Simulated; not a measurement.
# Glassy 91GeO2-6Al2O3-3Sc2O3 (mol %) (102 atoms) in motion

Aim: follow glassy 91GeO2-6Al2O3-3Sc2O3 (mol %) (102 atoms) for a short time with forces from DFT, then look at structure and electrons in the last frame.

Calculated with an electronic-structure code; Kohn-Sham DFT, PBE, PAW (set soft_2), plane waves.

Report form: the programs' logs are mostly left out.

## 1. The starting structure

The cell holds 102 atoms: 29 Ge, 4 Al, 2 Sc and 67 O. Cell: a = 11.376 Å, b = 11.376 Å, c = 11.376 Å, α = 90.0°, β = 90.0°, γ = 90.0°. 102 atoms (29 Ge, 4 Al, 2 Sc, 67 O) placed at random at 3.62 g/cm³, melted at 4000 K for 10 ps at fixed volume with the Morse and Coulomb pair potential with partial charges (Pedone, Malavasi, Menziani, Cormack and Segre, J. Phys. Chem. B 110, 11780 (2006)). Quenched from 2500 K to 300 K at 50 K/ps and fixed volume, held 10 ps at zero pressure.

What the set-up can't give: The quench rate of 50 K/ps far exceeds what a furnace or splat quench reaches, so expect more defects and frozen-in strain than in a real sample. The starting topology of bonds comes from the classical model, and needn't be the one that DFT or experiment would give. Only the Γ point is sampled, in a cell whose shortest periodic width is 11 Å.

## 2. Single point at the start

A single point comes first, to see the forces before anything moves.

input.yaml reads:

```yaml
crystal:
  lattice:
    - [11.37571, 0.0, 0.0]
    - [0.0, 11.37571, 0.0]
    - [0.0, 0.0, 11.37571]
  atoms:
    - { symbol: Ge, position: [0.34093, 0.95624, 0.92174] }
    - { symbol: Ge, position: [0.15472, 0.83314, 0.08995] }
    - { symbol: Ge, position: [0.16482, 0.7227, 0.60578] }
    - { symbol: Ge, position: [0.78186, 0.56571, 0.02488] }
    - { symbol: Ge, position: [0.03242, 0.80285, 0.35819] }
    - { symbol: Ge, position: [0.93625, 0.45152, 0.22212] }
    - { symbol: Ge, position: [0.46653, 0.4931, 0.62384] }
    - { symbol: Ge, position: [0.97239, 0.1999, 0.87194] }
    - { symbol: Ge, position: [0.73685, 0.05266, 0.59455] }
    - { symbol: Ge, position: [0.19689, 0.3808, 0.92164] }
    - { symbol: Ge, position: [0.87385, 0.70814, 0.77896] }
    - { symbol: Ge, position: [0.54474, 0.69441, 0.05286] }
    - { symbol: Ge, position: [0.66104, 0.41669, 0.34616] }
    - { symbol: Ge, position: [0.0554, 0.48621, 0.68001] }
    - { symbol: Ge, position: [0.78541, 0.37415, 0.61298] }
    - { symbol: Ge, position: [0.28045, 0.57175, 0.12526] }
    - { symbol: Ge, position: [0.27924, 0.02847, 0.6446] }
    - { symbol: Ge, position: [0.90066, 0.07275, 0.38416] }
    - { symbol: Ge, position: [0.42493, 0.70425, 0.79273] }
    - { symbol: Ge, position: [0.92865, 0.94518, 0.9406] }
    - { symbol: Ge, position: [0.38112, 0.88622, 0.40334] }
    - { symbol: Ge, position: [0.53758, 0.19109, 0.19915] }
    - { symbol: Ge, position: [0.50709, 0.20778, 0.68952] }
    - { symbol: Ge, position: [0.70043, 0.32178, 0.87296] }
    - { symbol: Ge, position: [0.64391, 0.73142, 0.59674] }
    - { symbol: Ge, position: [0.41599, 0.58218, 0.36937] }
    - { symbol: Ge, position: [0.68722, 0.94269, 0.11759] }
    - { symbol: Ge, position: [0.99853, 0.16602, 0.14529] }
    - { symbol: Ge, position: [0.0672, 0.21817, 0.58196] }
    - { symbol: Al, position: [0.26858, 0.05073, 0.1878] }
    - { symbol: Al, position: [0.66026, 0.91226, 0.40425] }
    - { symbol: Al, position: [0.98184, 0.94492, 0.70084] }
    - { symbol: Al, position: [0.4524, 0.22478, 0.95156] }
    - { symbol: Sc, position: [0.75087, 0.68676, 0.28975] }
    - { symbol: Sc, position: [0.18015, 0.47283, 0.4344] }
    - { symbol: O, position: [0.90538, 0.10319, 0.24094] }
    - { symbol: O, position: [0.0535, 0.47683, 0.31306] }
    - { symbol: O, position: [0.1398, 0.12068, 0.18491] }
    - { symbol: O, position: [0.14287, 0.44618, 0.79965] }
    - { symbol: O, position: [0.92267, 0.43286, 0.63038] }
    - { symbol: O, position: [0.29289, 0.92949, 0.28588] }
    - { symbol: O, position: [0.96201, 0.31572, 0.16787] }
    - { symbol: O, position: [0.37545, 0.51082, 0.50203] }
    - { symbol: O, position: [0.78257, 0.2161, 0.60488] }
    - { symbol: O, position: [0.66731, 0.74512, 0.43067] }
    - { symbol: O, position: [0.81738, 0.65304, 0.90608] }
    - { symbol: O, position: [0.42688, 0.08075, 0.94098] }
    - { symbol: O, position: [0.32846, 0.30089, 0.90666] }
    - { symbol: O, position: [0.63522, 0.0732, 0.16372] }
    - { symbol: O, position: [0.39452, 0.14883, 0.20795] }
    - { symbol: O, position: [0.98442, 0.1762, 0.45763] }
    - { symbol: O, position: [0.49917, 0.34516, 0.63153] }
    - { symbol: O, position: [0.40419, 0.73524, 0.39494] }
    - { symbol: O, position: [0.72066, 0.40591, 0.48271] }
    - { symbol: O, position: [0.30162, 0.5452, 0.27628] }
    - { symbol: O, position: [0.41684, 0.55593, 0.74584] }
    - { symbol: O, position: [0.78746, 0.46215, 0.27825] }
    - { symbol: O, position: [0.51422, 0.94674, 0.38344] }
    - { symbol: O, position: [0.37794, 0.15188, 0.66171] }
    - { symbol: O, position: [0.01041, 0.24064, 0.73009] }
    - { symbol: O, position: [0.6795, 0.89858, 0.56763] }
    - { symbol: O, position: [0.32302, 0.93984, 0.53272] }
    - { symbol: O, position: [0.04891, 0.87141, 0.99229] }
    - { symbol: O, position: [0.75917, 0.04863, 0.4308] }
    - { symbol: O, position: [0.90771, 0.54788, 0.10968] }
    - { symbol: O, position: [0.52936, 0.77209, 0.69932] }
    - { symbol: O, position: [0.91818, 0.71349, 0.34672] }
    - { symbol: O, position: [0.13233, 0.34825, 0.55815] }
    - { symbol: O, position: [0.57412, 0.84503, 0.07349] }
    - { symbol: O, position: [0.55048, 0.52263, 0.33101] }
    - { symbol: O, position: [0.77689, 0.69804, 0.66664] }
    - { symbol: O, position: [0.5934, 0.29069, 0.30101] }
    - { symbol: O, position: [0.60911, 0.10222, 0.65499] }
    - { symbol: O, position: [0.5693, 0.23852, 0.83539] }
    - { symbol: O, position: [0.89564, 0.85256, 0.81896] }
    - { symbol: O, position: [0.72543, 0.43357, 0.97123] }
    - { symbol: O, position: [0.21194, 0.69514, 0.07783] }
    - { symbol: O, position: [0.80037, 0.92696, 0.02308] }
    [... 18 atom lines left out ...]
    - { symbol: O, position: [0.22916, 0.46659, 0.03839] }
    - { symbol: O, position: [0.96195, 0.1023, 0.01655] }
    - { symbol: O, position: [0.87381, 0.0012, 0.62938] }
    - { symbol: O, position: [0.72856, 0.8736, 0.25502] }
    - { symbol: O, position: [0.14931, 0.09813, 0.61284] }
    - { symbol: O, position: [0.82693, 0.24245, 0.87625] }
kpoints:
  mp_grid: { grid: [1, 1, 1] }
hamiltonian:
  xc: pbe
scf:
  occupations: { method: gaussian, width: 0.025 }
output:
  forces: true
```

Started as:

```
$ dft run input.yaml --threads 4 --pin off --max-ram 8192MiB --backend cpu --events-out ev --progress --plain --runs-dir out
```

It took 22 s on 4 threads of Intel Xeon Platinum 8175M at 2.50GHz (Skylake/Cascade Lake), shared host; peak memory 2.3 GiB; 70 s of CPU time.

The run gave:

```yaml
free_energy: -168989.1093 eV
free_energy_per_atom: -1656.7560 eV/atom
scf_cycles: 10
r_m_s_force_component: 1.305 eV/Å
longest_force: 4.686 eV/Å
fermi_energy: 5.547 eV
```

The r.m.s. force component of 1.3 eV/Å sets the starting point.

Neighbours are counted within 2.17 Å (O-Ge), 2.38 Å (O-Al), 2.76 Å (O-Sc).

Length of the force by element and coordination:

| element | coordination | atoms | mean length of the force (eV/Å) | spread | least | most |
| --- | --- | --- | --- | --- | --- | --- |
| Al | all | 4 | 2.20 | 0.679 | 1.43 | 3.08 |
| Al | 4 | 3 | 2.46 | 0.590 | 1.67 | 3.08 |
| Al | 5 | 1 | 1.43 | 0 | 1.43 | 1.43 |
| Ge | all | 29 | 2.52 | 0.846 | 1.34 | 4.32 |
| Ge | 4 | 24 | 2.66 | 0.861 | 1.34 | 4.32 |
| Ge | 5 | 5 | 1.89 | 0.331 | 1.51 | 2.31 |
| O | all | 67 | 1.88 | 0.842 | 0.713 | 4.69 |
| O | 2 | 53 | 1.87 | 0.797 | 0.739 | 4.69 |
| O | 3 | 14 | 1.93 | 0.991 | 0.713 | 3.99 |
| Sc | all | 2 | 2.00 | 0.741 | 1.26 | 2.74 |

## 3. Dynamics started at 300 K

Without a thermostat the total energy must stay constant, which tests forces and time step. The time step is 1.0 fs.

Changes to input.yaml since step 2:

```diff
@@ -15 +15,8 @@
   forces: true
+md:
+  timestep: 1.0
+  n_steps: 180
+  ensemble: nve
+  temperature: 300
+  initial_velocities: maxwell_boltzmann
+  seed: 9315
```

Wall time 28 min (4 threads); peak memory 2.6 GiB.

The program notes that it switched symmetry off.

Rows from the run:

| time (fs) | T (K) | potential (meV/atom) | conserved (meV/atom) |
| --- | --- | --- | --- |
| 0.0 | 300 | 0.0 | 0.00 |
| 12.0 | 611 | -39.9 | -0.10 |
| 24.0 | 733 | -55.6 | -0.10 |
| 36.0 | 575 | -35.3 | -0.06 |
| 48.0 | 528 | -29.3 | -0.06 |
| 60.0 | 641 | -43.7 | -0.06 |
| 72.0 | 739 | -56.3 | -0.08 |
| 84.0 | 673 | -47.8 | -0.09 |
| 96.0 | 564 | -33.9 | -0.06 |
| 108.0 | 628 | -42.0 | -0.06 |
| 120.0 | 704 | -51.8 | -0.09 |
| 132.0 | 671 | -47.6 | -0.08 |
| 144.0 | 610 | -39.7 | -0.05 |
| 156.0 | 633 | -42.7 | -0.07 |
| 168.0 | 648 | -44.6 | -0.07 |
| 180.0 | 641 | -43.7 | -0.06 |

Mean square displacement from the first frame to the last: Ge 0.087 Å², Al 0.087 Å², Sc 0.049 Å², O 0.17 Å².

The mean square displacement by time lag:

| time lag (fs) | Al (Å²) | Ge (Å²) | O (Å²) | Sc (Å²) |
| --- | --- | --- | --- | --- |
| 1.0 | 5.9e-5 | 2.1e-5 | 9.9e-5 | 3.2e-5 |
| 4.0 | 9.3e-4 | 3.3e-4 | 0.00158 | 5.1e-4 |
| 8.0 | 0.00361 | 0.00131 | 0.00612 | 0.00204 |
| 15.0 | 0.0115 | 0.00438 | 0.0194 | 0.00699 |
| 19.0 | 0.0169 | 0.00674 | 0.0287 | 0.0109 |
| 23.0 | 0.0225 | 0.00939 | 0.0382 | 0.0153 |
| 26.0 | 0.0265 | 0.0115 | 0.0452 | 0.0189 |
| 30.0 | 0.0314 | 0.0144 | 0.0540 | 0.0238 |
| 38.0 | 0.0392 | 0.0202 | 0.0696 | 0.0334 |
| 41.0 | 0.0412 | 0.0222 | 0.0747 | 0.0367 |
| 45.0 | 0.0433 | 0.0249 | 0.0810 | 0.0408 |
| 49.0 | 0.0447 | 0.0274 | 0.0868 | 0.0444 |
| 52.0 | 0.0455 | 0.0292 | 0.0907 | 0.0468 |
| 60.0 | 0.0467 | 0.0338 | 0.0997 | 0.0519 |
| 64.0 | 0.0472 | 0.0359 | 0.103 | 0.0539 |
| 67.0 | 0.0475 | 0.0376 | 0.106 | 0.0550 |
| 71.0 | 0.0480 | 0.0397 | 0.110 | 0.0560 |
| 75.0 | 0.0486 | 0.0419 | 0.113 | 0.0565 |
| 82.0 | 0.0500 | 0.0460 | 0.120 | 0.0559 |
| 86.0 | 0.0511 | 0.0484 | 0.125 | 0.0549 |
| 90.0 | 0.0524 | 0.0509 | 0.130 | 0.0534 |

Over the second half of 180 fs the temperature averages 639 K with swings of 37 K r.m.s. The conserved energy stays within 0.11 meV/atom, peak to peak. From first frame to last O has the largest mean square displacement, 0.17 Å² at the end; the farthest move is 1.00 Å. The mean temperature of 639 K lies well off the 300 K of the input: without a thermostat, the energy that the start releases heats the cell. The run spans 0.18 ps, too short for its means to be equilibrium values.

## 4. Local order late in the run

The g(r) is a mean over the second half; what follows it is taken at the last frame.

Bonds before and after, by the cutoffs listed below:

| pair | bonds before | bonds after | mean before (Å) | mean after (Å) | spread before (Å) | spread after (Å) |
| --- | --- | --- | --- | --- | --- | --- |
| O-Ge | 122 | 121 | 1.755 | 1.806 | 0.086 | 0.097 |
| O-Al | 17 | 17 | 1.811 | 1.831 | 0.117 | 0.118 |

Density 3.81 g/cm³, 14.43 Å³ an atom.

Mean of 14 frames. Pair distribution functions g(r), in bins of 0.2 Å:

| r (Å) | total | O-O | O-Ge | O-Al | O-Sc | Ge-Ge | Ge-Al |
| --- | --- | --- | --- | --- | --- | --- | --- |
| 1.60 | 0.36 | 0.00 | 0.81 | 1.12 | 0.00 | 0.00 | 0.00 |
| 1.80 | 3.85 | 0.00 | 9.12 | 7.86 | 1.00 | 0.00 | 0.00 |
| 2.00 | 0.60 | 0.00 | 1.08 | 2.21 | 3.25 | 0.00 | 0.00 |
| 2.20 | 0.18 | 0.04 | 0.18 | 0.00 | 3.68 | 0.00 | 0.00 |
| 2.40 | 0.25 | 0.42 | 0.08 | 0.00 | 1.47 | 0.00 | 0.00 |
| 2.60 | 0.55 | 1.15 | 0.06 | 0.16 | 0.58 | 0.00 | 0.10 |
| 2.80 | 1.34 | 2.88 | 0.13 | 0.20 | 0.56 | 0.10 | 0.78 |
| 3.00 | 1.35 | 2.60 | 0.26 | 0.28 | 0.35 | 0.79 | 1.93 |
| 3.20 | 1.08 | 1.31 | 0.46 | 0.21 | 0.12 | 2.88 | 3.61 |
| 3.40 | 0.87 | 0.66 | 0.65 | 1.05 | 0.52 | 2.28 | 2.91 |
| 3.60 | 0.77 | 0.55 | 0.81 | 1.17 | 0.53 | 0.95 | 0.85 |
| 3.80 | 0.90 | 0.66 | 1.23 | 1.23 | 0.68 | 0.52 | 0.45 |
| 4.00 | 1.00 | 0.64 | 1.50 | 1.22 | 1.27 | 0.42 | 0.42 |
| 4.20 | 1.06 | 0.60 | 1.64 | 1.40 | 1.42 | 0.80 | 0.58 |
| 4.40 | 1.15 | 0.78 | 1.65 | 1.48 | 1.18 | 0.88 | 0.72 |
| 4.60 | 1.17 | 0.89 | 1.55 | 1.48 | 1.53 | 1.04 | 0.55 |
| 4.80 | 1.03 | 1.06 | 0.90 | 1.10 | 1.71 | 1.27 | 1.00 |
| 5.00 | 1.04 | 1.27 | 0.74 | 0.52 | 1.18 | 1.31 | 1.49 |
| 5.20 | 0.95 | 1.29 | 0.63 | 0.61 | 0.65 | 1.15 | 0.51 |
| 5.40 | 1.04 | 1.35 | 0.65 | 0.74 | 0.96 | 1.32 | 1.21 |
| 5.60 | 1.04 | 1.23 | 0.85 | 0.73 | 0.79 | 1.22 | 0.88 |

Bonds by pair of elements; cutoffs follow the first minimum of g(r), held within bounds set by covalent radii, and pairs that aren't listed don't count as bonded:

| pair A-B | cutoff (Å) | bonds | mean length (Å) | spread (Å) | shortest (Å) | B about A | A about B |
| --- | --- | --- | --- | --- | --- | --- | --- |
| O-Ge | 2.27 | 121 | 1.81 | 0.097 | 1.63 | 1.81 | 4.17 |
| O-Al | 2.33 | 17 | 1.83 | 0.118 | 1.68 | 0.254 | 4.25 |
| O-Sc | 2.76 | 10 | 2.15 | 0.162 | 1.91 | 0.149 | 5 |

The cutoff for O-Sc falls short of the minimum of g(r), so counts run low and odd coordinations can be artefacts.

How many atoms have how many bonded neighbours:

| element | mean | 2 | 3 | 4 | 5 |
| --- | --- | --- | --- | --- | --- |
| Al | 4.25 | 0 | 0 | 3 | 1 |
| Ge | 4.17 | 0 | 0 | 24 | 5 |
| O | 2.21 | 53 | 14 | 0 | 0 |
| Sc | 5 | 0 | 0 | 0 | 2 |

Bond angles (no mean is given where the spread exceeds 20°):

| angle | count | mean (°) | spread (°) |
| --- | --- | --- | --- |
| O-Ge-O | 194 | 108 | 16.2 |
| Ge-O-Ge | 55 | 133 | 17.4 |
| O-Al-O | 28 | 108 | 16.4 |
| Al-O-Ge | 23 | 124 | 19.6 |
| O-Sc-O | 20 | - | - |

Oxygen atoms by the number of network formers (Si, P, Ge, B, Al, As, Ga) bound to them:

| network formers bound to O | O atoms | per cent |
| --- | --- | --- |
| 0 | 0 | 0 |
| 1 | 3 | 4.5 |
| 2 | 57 | 85.1 |
| 3 | 7 | 10.4 |

Network units: each former by its oxygen neighbours and how many of them bridge to another former:

| former | O neighbours | bridging O | atoms |
| --- | --- | --- | --- |
| Ge | 4 | 3 | 3 |
| Ge | 4 | 4 | 21 |
| Ge | 5 | 5 | 5 |
| Al | 4 | 4 | 3 |
| Al | 5 | 5 | 1 |

Bond length by coordination (bonds to H left out):

| element | coordination | atoms | mean bond length (Å) |
| --- | --- | --- | --- |
| Al | 4 | 3 | 1.82 |
| Al | 5 | 1 | 1.85 |
| Ge | 4 | 24 | 1.78 |
| Ge | 5 | 5 | 1.91 |
| O | 2 | 53 | 1.78 |
| O | 3 | 14 | 1.96 |

Rings of the network by King's shortest-path rule, up to 12 atoms, one path for each pair of neighbours; H, halogens, alkali and alkaline-earth atoms are left out, and the last column divides by all other atoms, bonded or not:

| ring size (atoms) | rings | per network atom |
| --- | --- | --- |
| 4 | 6 | 0.059 |
| 6 | 6 | 0.059 |
| 8 | 13 | 0.127 |
| 10 | 32 | 0.314 |
| 12 | 38 | 0.373 |

First main peaks of g(r), for some of the pairs, lie near 2.9 Å (O-O), 1.8 Å (O-Ge), 1.8 Å (O-Al), 2.2 Å (O-Sc), 3.2 Å (Ge-Ge) and 3.2 Å (Ge-Al). The O-Ge-O angle averages 108° with a spread of 16°. Counting bonds to Ge and Al alone, not to Sc, 85 % of the oxygens join two of these atoms and 4 % one; 10 % join three. The commonest Ge unit has 4 oxygens, 4 of them shared with other formers (21 of 29 atoms). Rings of 12 atoms are the most common (40 % of those counted); sizes run from 4 to 12, where the search stops.

(Part 1 of 2 ends here.)

[Logs are printed without paths, hosts, clocks, repeated set-up lines and the standing remarks that a program may print on its own settings, such as how far it seeks lower states.]

[Hosts, paths, dates, database ids (printed as entryN), source tags and the programs' standing remarks are cut or masked in the printed files.]
